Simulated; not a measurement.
# V_B in BP (F-43m), charge −2, part 2 of 2

One charge state (−2) of a vacancy in BP (F-43m), run in a cell of 54 host atoms with 1 B taken out.

Plane-wave PAW DFT, r2SCAN; relaxation and single points of a defect supercell at fixed charge in a uniform background.

So far: The structure; Relaxing the atoms, r2SCAN.

## Step 3: Single point

Level of this step: plane-wave PAW DFT, r2SCAN; single point of a charged defect supercell on the structure relaxed with r2SCAN; PAW set soft_1.

This run also reports how far each state near the gap is spread, and the spin density at the nuclei.

qm2_M3.point/input.yaml

```yaml
crystal:
  checkpoint: "../qm2_M3.relax.run"
  host: checkpoint
total_charge: -2
basis:
  ecutwfc: 500
  xc_grid: 2
hamiltonian:
  xc: r2scan
  pseudopotentials: { kind: paw, paw: { folder: soft_1 } }
kpoints:
  mp_grid: { grid: [2, 2, 2], shift: [0.5, 0.5, 0.5] }
magnetization:
  spin_polarized: true
  initial_magnetization: 3
  spin_locking: { lock_magnetization: hard }
scf:
  occupations: { method: fixed }
  max_iter: 80
output:
  forces: true
  eigenvalues: true
  charged_corrections:
    epsilon: 9.31
    static_epsilon: 9.42
    defect_position: [0.666667, 0.333333, 0.666667]
  eigenstates: { localisation: true }
  populations: true
  efg: {}
checkpoint:
  read: "../qm2_M3.relax.run"
  write: "../qm2_M3.point.run"
  compress: false
  write_wavefunctions: false
  write_every: 100000
```

Command:

```sh
> dft run input.yaml --threads 8 --pin off --max-ram 15073MiB --backend cpu --events-out ev --progress --plain --runs-dir out
```

Numbers of over 12 decimals in the logs are rounded to 6 here.

Output:

```text
[...]
crystal.checkpoint: the structure is that of <dir>, a `relax` run, at its step 10: its result, under r2scan at a charge of -2 e; 53 atoms read, 0 with a starting moment; crystal.structure_sha256 for this input is
[...]
Crystal: 53 atoms, lattice volume = 602.196 Å³
Basis set: ecut = 500 eV, 15353 PW (Γ), exchange–correlation on 144×144×144 points (8 copies of the dense FFT grid, shifted against one another)
Bands: 162, of which v1, the nominal top of the filled ones, is band 108 counted from 1 (107 counted from 0)
Symmetry: 1 space group operations
[...]
k-points: 4 of 8 (time reversal used)
[...]
Stability of the state it starts from, as read at its close in the collinear treatment: not read, because the mixer in use, unlike msr1, does not test its closes by its own steps (another_mixer); its run was given moments
Starting moments: Σ|m| = 3 μB on 53 of 53 sites; this step starts from the density that it was given
[...]
SCF iter   1: F=—  HF=-24567.743413 eV  |F-HF|=—  |Δ(HF+E_count)|=         —  Δρ=6.12e-7 (↑6.12e-7 ↓5.27e-7)  dr2=6.40e-9  dr2_τ=2.22e-11  dr2_m=7.54e-11  M=3.000 μB ∫|m|=3.008 μB  β_m=1.20  ethr=9.43e-12  ⟨swp⟩=3.8  Hψ=3069  notcnv=0
[...]
SCF iter   2: F=-24567.743413 eV  HF=-24567.743413 eV  |F-HF|=2.30e-9  |Δ(HF+E_count)|=   1.85e-9  Δρ=4.89e-7 (↑4.89e-7 ↓4.34e-7)  dr2=4.50e-9  dr2_τ=1.46e-11  dr2_m=3.02e-11  M=3.000 μB ∫|m|=3.008 μB  ethr=2.98e-12  ⟨swp⟩=2.0  Hψ=2188  notcnv=0
SCF 1 converged in 2 iterations: F = -24567.743413 eV  dr2 = 4.50e-9
[...]
this state was not tested for a lower state beside it, because the mixer in use, unlike msr1, does not test its closes by its own steps (another_mixer; see scf.mixing.algorithm and scf.lower_state_search)
SCF converged after 2 iterations
Magnetization: 3.0000 μB (109.0000 up, 106.0000 down)
Absolute magnetization: 3.0093 μB (∫|ρ↑−ρ↓|, with the PAW one-centre terms)
[...]
Per-site moments (μB) at R_I (Å): [(0.00625335, 0.797570), (0.027060, 0.797394), (0.00610332, 0.797686), [... 50 left out ...]
Free energy (F): -24567.743413 eV
[...]
Internal energy: -24567.743413 eV  (E = F + TS)
E sigma→0 (E₀):  -24567.743413 eV
Fermi energy:    10.909069 (↑ 11.429058, ↓ 10.154672) eV
[...]
--- Forces (eV/Å), atoms counted from 1 ---
  atom   1  B     -0.00022649     0.00021090     0.00066771
  atom   2  P      0.00026373    -0.00037833    -0.00051320
  [... 2 atoms left out ...]
  atom   5  B      0.00046460    -0.00016374    -0.00010966
  [... 3 atoms left out ...]
  atom   9  B     -0.00095407     0.00103854     0.00081943
  [... 12 atoms left out ...]
  atom  22  P     -0.00095706     0.00043150    -0.00032697
  [... 1 atom left out ...]
  atom  24  P      0.00033898    -0.00053817     0.00065961
  [... 3 atoms left out ...]
  atom  28  P      0.00083096     0.00010017    -0.00135198
  atom  29  B      0.00079816     0.00048695    -0.00017387
  [... 5 atoms left out ...]
  atom  35  B     -0.00078905     0.00037280     0.00101879
  [... 4 atoms left out ...]
  atom  40  P     -0.00048653    -0.00054695    -0.00045797
  [... 4 atoms left out ...]
  atom  45  B     -0.00031831     0.00026111     0.00105922
  [... 4 atoms left out ...]
  atom  50  B     -0.00029491    -0.00090087     0.00097490
  [... 3 atoms left out ...]
  max |Σ_I F_I| component: 1.90e-3 eV/Å
--- PAW observables at the nuclei: V_zz in 10²¹ V/m², potentials from the cell's mean, atoms counted from 1 ---
  [... 8 lines on atoms farther from the defect left out ...]
  atom   5  B  V_zz =    -0.176583   η = 0.5921   by run symmetry: allowed
            electrostatic potential = -326.580709 V   contact ρ = 485.224552 e/Å³   contact ρ_s (e/Å³): all electrons +0.101643, valence +0.114650
  [... 6 lines on atoms farther from the defect left out ...]
  atom   9  B  V_zz =    -0.177537   η = 0.6144   by run symmetry: allowed
[...]
atom  22  P  V_zz =    -1.193494   η = 0.0106   by run symmetry: allowed
[...]
atom  24  P  V_zz =    -1.749685   η = 0.0490   by run symmetry: allowed
[...]
atom  28  P  V_zz =    -1.732671   η = 0.0498   by run symmetry: allowed
[...]
atom  29  B  V_zz =    -0.177145   η = 0.7066   by run symmetry: allowed
[...]
atom  35  B  V_zz =    -0.174476   η = 0.5946   by run symmetry: allowed
[...]
atom  40  P  V_zz =    -1.732118   η = 0.0586   by run symmetry: allowed
[...]
atom  45  B  V_zz =    -0.176789   η = 0.6745   by run symmetry: allowed
[...]
atom  50  B  V_zz =    -0.179992   η = 0.5986   by run symmetry: allowed
[...]
--- Charged-cell corrections in eV (Makov–Payne, q = -2.000 e, ε = 9.310 of the electrons, 9.420 with the ions) ---
[...]
E_corr1          = +1.058016  (monopole, q²α_M/2εL)
  F Makov-Payne    = n/a  (the rows are of the electrons' constant alone; dft place-levels tells what screens the charge)
[...]
--- Band table (eV; the first three rows and the last of 8) ---
[...]
[... further k-points left out ...]
--- Löwdin populations: 53 sites ---
  site symbol       q [e]    m [muB]
     0      B      3.6975     0.0180
     1      P      4.2833     0.0553
  [... 2 atoms left out ...]
     4      B      3.6866     0.0351
  [... 3 atoms left out ...]
     8      B      3.6882     0.0378
  [... 12 atoms left out ...]
    21      P      4.5729     0.3645
  [... 1 atom left out ...]
    23      P      4.5888     0.3514
  [... 3 atoms left out ...]
    27      P      4.5894     0.3493
    28      B      3.6906     0.0356
  [... 5 atoms left out ...]
    34      B      3.6886     0.0388
  [... 4 atoms left out ...]
    39      P      4.5896     0.3489
  [... 4 atoms left out ...]
    44      B      3.6913     0.0375
  [... 4 atoms left out ...]
    49      B      3.6866     0.0348
  [... 3 atoms left out ...]
  spilling = 0.009545 (of n_electrons = 215.000000)
```

Run time: 25 s. Hardware: 8 threads of Intel Xeon Platinum 8375C at 2.90GHz (Ice Lake), shared host; peak memory 4.5 GiB.

States next to the filling edge at the first k-point, on the run's own zero (eigenstates.tsv). The participation number counts the atoms that a state is spread over, of 53; bands count from 0.

```csv
spin,band,energy (eV),occupation,participation,largest share on,share
down,100,8.347,1.00,43.7,P22,0.04
down,101,8.352,1.00,43.6,P22,0.04
down,102,8.448,1.00,45.9,P47,0.03
down,103,9.099,1.00,44.6,P40,0.03
down,104,9.103,1.00,44.6,P24,0.04
down,105,10.155,1.00,6.8,P22,0.35
down,106,10.798,0.00,9.6,P24,0.26
down,107,10.799,0.00,9.7,P40,0.25
down,108,11.553,0.00,51.6,P8,0.02
down,109,11.554,0.00,51.6,P18,0.02
down,110,11.576,0.00,50.4,P14,0.03
up,103,8.977,1.00,40.5,P24,0.06
up,104,8.978,1.00,40.5,P40,0.05
up,105,9.542,1.00,7.9,P22,0.32
up,106,10.197,1.00,10.5,P24,0.26
up,107,10.202,1.00,10.5,P40,0.22
up,108,11.429,1.00,51.8,P18,0.03
up,109,11.453,0.00,51.8,P8,0.02
up,110,11.483,0.00,50.8,P14,0.03
up,111,11.762,0.00,46.9,P36,0.03
up,112,11.780,0.00,47.0,P51,0.03
up,113,11.866,0.00,44.7,P14,0.04
```

Under r2SCAN at the first k-point of a 2×2×2 shifted mesh, the highest filled state is spin up, spread over 52 of 53 atoms, and the lowest empty one, 0.63 eV below it, is spin down, spread over 10 of 53 atoms.

Valence electrons by atom (Löwdin), nearest atoms first, with the excess over far atoms of the same element, which can also hold differences between inequivalent host sites (the log counts sites from 0):

```
atom  distance from the centre (Å)  electrons  excess
 P28                          1.88      4.589   0.305
 P40                          1.89      4.590   0.305
 P24                          1.89      4.589   0.304
 P22                          1.91      4.573   0.288
 B50                          3.14      3.687  -0.013
 B45                          3.14      3.691  -0.008
  B9                          3.14      3.688  -0.011
 B35                          3.14      3.689  -0.011
```

The largest moments in the atoms' spheres: P24 0.13, P40 0.13, P28 0.13, P22 0.12, P20 0.03, P34 0.03 μB.

Contact couplings A = (2/3) μ0 ge μB gN μN ρs / (2S h), for each element's most abundant magnetic isotope:

```csv
atom,isotope,distance from the centre (Å),contact spin density (e/Å³),A (MHz)
P24,31P,1.89,2.16,193.4
P28,31P,1.88,2.16,192.9
P40,31P,1.89,2.16,192.9
P22,31P,1.91,2.05,183.5
P20,31P,4.87,0.472,42.2
P34,31P,4.86,0.393,35.1
P4,31P,4.87,0.373,33.4
P16,31P,4.87,0.316,28.3
P18,31P,5.80,0.264,23.6
P2,31P,4.87,0.251,22.5
```

From the caveats of place-levels on the r2SCAN run of this state at a 2×2×2 shifted mesh, each cut to its opening words:

- charge −2 (3 μB): it parts from the run at its places by a charge that spreads by about 2.4 Å along one vector (1.3 Å or more is wide), by its potential at epsilon 9.31, taken [...]
- charge −2 (3 μB): its moments are held at its close (magnetization.spin_locking), by a field of 0.470 eV a Bohr magneton, and its energy and levels are of the state that this [...]
- charge −2 (3 μB): flagged: stability check not made

## Step 4: Results

```yaml
charge: −2
total_moment: 3.00 μB, locked in the input
energy_over_the_lowest_state_of_this_charge_uncorrected: 0.92 eV
energy_gained_in_the_first_finished_relaxation_of_this_state_as_set_up: 1.27 eV, from the randomly displaced start
largest_displacement_from_the_ideal_sites: 0.05 Å
atoms_nearest_to_the_centre: P 1.88, P 1.89, P 1.89, P 1.91, B 3.14, B 3.14, B 3.14, B 3.14, B 3.15, B 3.15, B 3.15, B 3.15, B 3.15, B 3.15 Å
highest_filled_state_at_the_first_k_point: spin up, spread over 52 of 53 atoms
lowest_empty_state_at_the_first_k_point: 0.63 eV below it, spin down, spread over 10 of 53 atoms
```

**Reading.** At charge −2 the cell relaxes by 1.27 eV from its start (a figure that depends in part on that start) in its first finished relaxation; after the last one (r2SCAN) atoms stand up to 0.05 Å from the ideal sites; at the first k-point the highest filled state is spread over 52 of 53 atoms and the lowest empty one lies 0.63 eV below it. place-levels (r2SCAN) holds charge −2 at 1 μB (lowest) and 3 μB (0.85 eV over the lowest), and puts (−1/−2) at 1.39 eV (with band filling) (no change of the lowest state) and (−2/−3) at 1.35 eV (with band filling) (no change of the lowest state) above the valence top, with a gap of 1.34 eV. Another run of this charge, with another spin or start, lies 0.92 eV lower under r2SCAN at a 2×2×2 shifted mesh, so this is not the ground state. The energy fell by 1.269 eV from the randomly displaced start; against the sites as typed, P40 ends farthest off, by 0.05 Å, once the mean shift is taken out. Under r2SCAN the spin or a carrier reads as spread out; as far as it is, those hyperfine couplings shrink as the cell grows and aren't those of a centre alone. Keep in mind: r2SCAN makes the gap too small and tends to spread out bound carriers.

[Logs are printed without paths, hosts, clocks, repeated set-up lines and the standing remarks that a program may print on its own settings, such as how far it seeks lower states.]

[Hosts, paths, dates, database ids (printed as entryN), source tags and the programs' standing remarks are cut or masked in the printed files.]

[A defect's name tells the site on which it was built; relaxed atoms can leave that site.]

[For some hosts the program warned that the k-mesh of the response run may be too coarse for force constants and the static dielectric constant; such warnings are not shown here.]
